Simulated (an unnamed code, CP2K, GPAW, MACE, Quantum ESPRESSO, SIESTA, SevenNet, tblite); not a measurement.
# Running rock-salt LaS, size series (64 atoms) with CP2K, part 2 of 2

Wanted: CP2K inputs and outputs for rock-salt LaS, size series (64 atoms), checked against a plane-wave reference.

Program: CP2K 2026.2; the method stands at each step. Banners, paths, timers and routine set-up lines are dropped from the logs unmarked, and long logs keep their key lines alone; longer cuts are marked.

So far. Step 2 (PBE, DZVP-MOLOPT-SR, 600/50 Ry, diagonalisation): Forces lie 12 % from the reference's.

### Step 3. PBE, DZVP-MOLOPT-SR, 300/50 Ry, diagonalisation

Method: Kohn-Sham DFT, PBE, GTH-PBE pseudopotentials, Gaussian and plane waves, DZVP-MOLOPT-SR-GTH, diagonalisation.

Input file input.inp:

```
&GLOBAL
  PROJECT cell
  RUN_TYPE ENERGY_FORCE
  PRINT_LEVEL LOW
&END GLOBAL
&FORCE_EVAL
  METHOD QS
  STRESS_TENSOR ANALYTICAL
  &DFT
    BASIS_SET_FILE_NAME BASIS_MOLOPT
    BASIS_SET_FILE_NAME BASIS_MOLOPT_UCL
    POTENTIAL_FILE_NAME GTH_POTENTIALS
    &MGRID
      CUTOFF 300
      REL_CUTOFF 50
    &END MGRID
    &QS
      EPS_DEFAULT 1.0E-12
    &END QS
    &SCF
      SCF_GUESS ATOMIC
      EPS_SCF 5.0E-06
      MAX_SCF 200
      ADDED_MOS 43
      &DIAGONALIZATION
        ALGORITHM STANDARD
      &END DIAGONALIZATION
      &SMEAR ON
        METHOD FERMI_DIRAC
        ELECTRONIC_TEMPERATURE [K] 580
      &END SMEAR
      &MIXING
        METHOD BROYDEN_MIXING
        ALPHA 0.15
        NBROYDEN 12
      &END MIXING
      &PRINT
        &RESTART OFF
        &END RESTART
      &END PRINT
    &END SCF
    &XC
      &XC_FUNCTIONAL PBE
      &END XC_FUNCTIONAL
    &END XC
    &PRINT
      &MULLIKEN ON
      &END MULLIKEN
      &HIRSHFELD ON
        SHAPE_FUNCTION DENSITY
      &END HIRSHFELD
      &MO ON
        EIGENVALUES T
        OCCUPATION_NUMBERS T
        MO_INDEX_RANGE 261 284
        &EACH
          QS_SCF 0
        &END EACH
        ADD_LAST NUMERIC
      &END MO
    &END PRINT
  &END DFT
  &SUBSYS
    &CELL
      A 11.70800 0.00000 0.00000
      B 0.00000 11.70800 0.00000
      C 0.00000 0.00000 11.70800
    &END CELL
    &COORD
      La 0.02400 0.02330 0.02740
      S 2.83181 0.05070 11.70777
      La 0.03372 2.91541 2.89316
      S 2.92911 2.81624 2.91424
      La 2.95159 0.07001 2.92466
      S 0.04145 11.65789 2.98402
      La 2.98835 2.93040 0.10432
      S 0.05034 3.03097 0.12844
      La 0.01440 0.05034 5.83691
      S 2.89515 11.66456 5.76783
      La 11.67557 2.96798 8.75676
      S 2.80910 2.90651 8.85066
      La 2.95135 11.68423 8.83439
      S 0.06100 0.02740 8.75290
      La 2.91998 3.07241 5.74160
      S 11.69196 3.02219 5.80998
      La 11.68564 5.85985 11.63319
      S 2.95639 5.86887 0.10514
      La 0.10432 8.78884 3.09267
      S 2.81472 8.76836 2.88895
[... 40 atom lines left out ...]
      La 8.80746 5.79768 8.75466
      S 5.93432 5.82485 8.76039
      La 8.81425 8.84422 5.82180
      S 5.76537 8.82561 5.85622
    &END COORD
    &KIND La
      BASIS_SET DZVP-MOLOPT-SR-GTH-q11
      POTENTIAL GTH-PBE-q11
    &END KIND
    &KIND S
      BASIS_SET DZVP-MOLOPT-SR-GTH-q6
      POTENTIAL GTH-PBE-q6
    &END KIND
  &END SUBSYS
  &PRINT
    &FORCES ON
    &END FORCES
    &STRESS_TENSOR ON
    &END STRESS_TENSOR
  &END PRINT
&END FORCE_EVAL
```

The run is started by

```sh
> OMP_NUM_THREADS=2 cp2k.psmp -i input.inp > output.txt
```

Numbers of over 12 decimals in the logs are rounded to 6 here.

Output:

```text
CP2K| version string:                                       CP2K version 2026.2
 CP2K| Input file name                                                 input.inp
 GLOBAL| Basis set file name                                        BASIS_MOLOPT
 GLOBAL| Potential file name                                      GTH_POTENTIALS
 GLOBAL| Run type                                                   ENERGY_FORCE
 GLOBAL| Total number of message passing processes                             1
 GLOBAL| Number of threads for this process                                    2
 TOTAL NUMBERS AND MAXIMUM NUMBERS
  Total number of            - Atomic kinds:                                   2
                             - Atoms:                                         64
[... lines left out ...]
                        Smear method:                                FERMI_DIRAC
[... lines left out ...]
 Number of electrons:                                                        544
[... lines left out ...]
  Step     Update method    Convergence         Total energy    Change
[... lines left out ...]
  *** SCF run converged in    15 steps ***
[... lines left out ...]
  Fermi energy:                                                 0.385534
  Total energy:                                             -1344.890380
  Total energy (extrapolated to T->0):                      -1344.879168
[... lines left out ...]
 MO| E(Fermi):            0.385534 a.u.         10.490906 eV
[... lines left out ...]
 !-----------------------------------------------------------------------------!
 !-----------------------------------------------------------------------------!
                           Hirshfeld Charges
  #Atom  Element  Kind  Ref Charge     Population                    Net charge
      1       La     1      11.000         10.792                         0.208
      2       S      2       6.000          6.194                        -0.194
      3       La     1      11.000         10.813                         0.187
[...]
63       La     1      11.000         10.809                         0.191
     64       S      2       6.000          6.194                        -0.194
  Total Charge                                                            0.001
 !-----------------------------------------------------------------------------!
 ENERGY| Total FORCE_EVAL ( QS ) energy [hartree]          -1344.890866
 FORCES| Atomic forces [hartree/bohr]
 FORCES|   Atom     x               y               z               |f|
 FORCES|      1 -1.30343419E-02  4.49224558E-03  5.56156957E-04   1.37979581E-02
 FORCES|      2  9.84776829E-03 -5.70684778E-03 -2.07316519E-03   1.15691255E-02
 FORCES|      3 -5.24218798E-03 -4.39747782E-03  1.13875610E-02   1.32851380E-02
[...]
FORCES|     63 -2.01954408E-03 -4.23008664E-03 -1.03421772E-03   4.80018724E-03
 FORCES|     64  1.19767010E-02 -4.28294398E-03  2.94028127E-03   1.30548930E-02
 FORCES| Sum    -1.80388032E-05 -8.64001157E-06  5.42920650E-06
 FORCES| Total atomic force                                       2.07249729E-05
 STRESS| Analytical stress tensor [bar]
 STRESS|                        x                   y                   z
 STRESS|      x        4.09570191004E+04   6.01960099601E+01  -1.00396678493E+01
 STRESS|      y        6.01960099601E+01   3.69604828160E+04  -3.47515347761E+02
 STRESS|      z       -1.00396678493E+01  -3.47515347761E+02   3.95313529806E+04
 STRESS| 1/3 Trace                                             3.91496182990E+04
```

Against the reference:

* r.m.s. force component: 0.462 eV/Å
* r.m.s. difference of force components: 55.45 meV/Å
* longest difference of force vectors: 179.8 meV/Å
* force difference over r.m.s. force: 12.1 %
* slope of forces against the reference's: 1.001
* correlation of force components: 0.9928
* pressure: 3.915 GPa
* pressure difference: 0.4833 GPa
* energy less the same-level run's: 0.0156 meV/atom
* r.m.s. force difference from the same-level run: 0.362 meV/Å

This is a coarse setting, run to see what it loses.

Against the first run (12 %), the force difference from the reference is 12 %: the change moves forces by 0.36 meV/Å r.m.s., so most of the difference comes from elsewhere.

### Step 4. GFN1-xTB, diagonalisation

Method: GFN1-xTB tight binding (the program's own implementation), diagonalisation.

Input file input.inp:

```
&GLOBAL
  PROJECT cell
  RUN_TYPE ENERGY_FORCE
  PRINT_LEVEL LOW
&END GLOBAL
&FORCE_EVAL
  METHOD QS
  STRESS_TENSOR ANALYTICAL
  &DFT
    &QS
      METHOD XTB
      &XTB
        GFN_TYPE 1
        DO_EWALD T
        CHECK_ATOMIC_CHARGES F
      &END XTB
    &END QS
    &SCF
      SCF_GUESS ATOMIC
      EPS_SCF 1.0E-06
      MAX_SCF 200
      ADDED_MOS 48
      &DIAGONALIZATION
        ALGORITHM STANDARD
      &END DIAGONALIZATION
      &SMEAR ON
        METHOD FERMI_DIRAC
        ELECTRONIC_TEMPERATURE [K] 580
      &END SMEAR
      &MIXING
        METHOD BROYDEN_MIXING
        ALPHA 0.15
        NBROYDEN 8
      &END MIXING
      &PRINT
        &RESTART OFF
        &END RESTART
      &END PRINT
    &END SCF
    &PRINT
      &MULLIKEN ON
      &END MULLIKEN
    &END PRINT
  &END DFT
  &SUBSYS
    &CELL
      A 11.70800 0.00000 0.00000
      B 0.00000 11.70800 0.00000
      C 0.00000 0.00000 11.70800
    &END CELL
    &TOPOLOGY
      COORD_FILE_NAME structure.xyz
      COORD_FILE_FORMAT XYZ
    &END TOPOLOGY
  &END SUBSYS
  &PRINT
    &FORCES ON
    &END FORCES
    &STRESS_TENSOR ON
    &END STRESS_TENSOR
  &END PRINT
&END FORCE_EVAL
```

Input file structure.xyz:

```xyz
64

[... 64 atom lines left out: the same atoms as in the first run ...]
```

The run is started by

```sh
> OMP_NUM_THREADS=1 cp2k.psmp -i input.inp > output.txt
```

Output:

```text
CP2K| version string:                                       CP2K version 2026.2
 CP2K| Input file name                                                 input.inp
 GLOBAL| Basis set file name                                           BASIS_SET
 GLOBAL| Potential file name                                           POTENTIAL
[... lines left out ...]
                        Smear method:                                FERMI_DIRAC
[... lines left out ...]
 Number of electrons:                                                        288
[... lines left out ...]
  Step     Update method    Convergence         Total energy    Change
[... lines left out ...]
  Correction for halogen bonding:                               0.000000
  Electronic entropic energy:                                  -0.00532036
  Fermi energy:                                                -1.278171
  Total energy:                                               211.564127
  Total energy (extrapolated to T->0):                        211.566787
 *   ___                                                                       *
 *  /   \                                                                      *
 * [ABORT]                                                                     *
 *  \___/     SCF run NOT converged. To continue the calculation regardless,   *
 *    |             please set the keyword IGNORE_CONVERGENCE_FAILURE.         *
 *  O/|                                                                        *
 * /| |                                                                        *
```

The run stopped without converging, so its numbers are no property of the system.

### Step 5. All runs compared

Differences are against the plane-wave reference, forces as r.m.s. over components; share is that over the reference's r.m.s. force, slope the least-squares factor from reference forces to these. Total energies of different programs have different zeros and aren't compared.

```
                                                          run  Δ force, r.m.s. (meV/Å)  share (%)  slope  Δ pressure (GPa)  cores
                                                    reference                        -          -      -                 -      4
         CP2K PBE, DZVP-MOLOPT-SR, 600/50 Ry, diagonalisation                     55.5       12.1  1.001             0.484      4
CP2K PBE, DZVP-MOLOPT-SR, 300/50 Ry, diagonalisation (coarse)                     55.5       12.1  1.001             0.483      2
```

Rows marked coarse were listed beforehand as settings not expected to be converged; some can still land near the reference.

Within one program, basis, potentials and functional, energies share a zero. Each run against its twin at the usual cutoff or grid and solver:

```
                                                 run                                        twin  Δ energy (meV/atom)  Δ force, r.m.s. (meV/Å)
CP2K PBE, DZVP-MOLOPT-SR, 300/50 Ry, diagonalisation  DZVP-MOLOPT-SR, 600/50 Ry, diagonalisation               0.0156                    0.362
```

### Step 6. Results

| Item | Value |
| --- | --- |
| nearest in forces | a tie at 12 % of 2 runs: CP2K PBE, DZVP-MOLOPT-SR, 600/50 Ry, diagonalisation; CP2K PBE, DZVP-MOLOPT-SR, 300/50 Ry, diagonalisation (coarse) |

In words: The PBE run in local orbitals, coarse settings apart, differs by 12 % (CP2K PBE, DZVP-MOLOPT-SR, 600/50 Ry, diagonalisation); basis, grid and potentials can all enter. Runs with settings chosen to be coarse differ by 12 % (CP2K PBE, DZVP-MOLOPT-SR, 300/50 Ry, diagonalisation), their programs' other errors included. The reference's pressure holds the uncorrected Pulay stress of its 60 Ry basis, so small pressure differences, and their order, may be the reference's own error. The reference's pressure of 3.4 GPa belongs to a cell and atoms that aren't relaxed at this level. The electronic-structure runs sample only Γ, in a cell whose shortest periodic width is 12 Å, which is coarse for a cell with partly filled levels. Spin–orbit coupling is left out, which matters for the levels of the heavy elements.

[Also dropped from logs without a mark: logging warnings of Python, and SIESTA's first energy breakdown and zero terms.]

[Logs are printed without paths, hosts, clocks, repeated set-up lines and the standing remarks that a program may print on its own settings, such as how far it seeks lower states.]

[Hosts, paths, dates, database ids (printed as entryN), source tags and the programs' standing remarks are cut or masked in the printed files.]

[This study's Quantum ESPRESSO runs used version 7.5.]
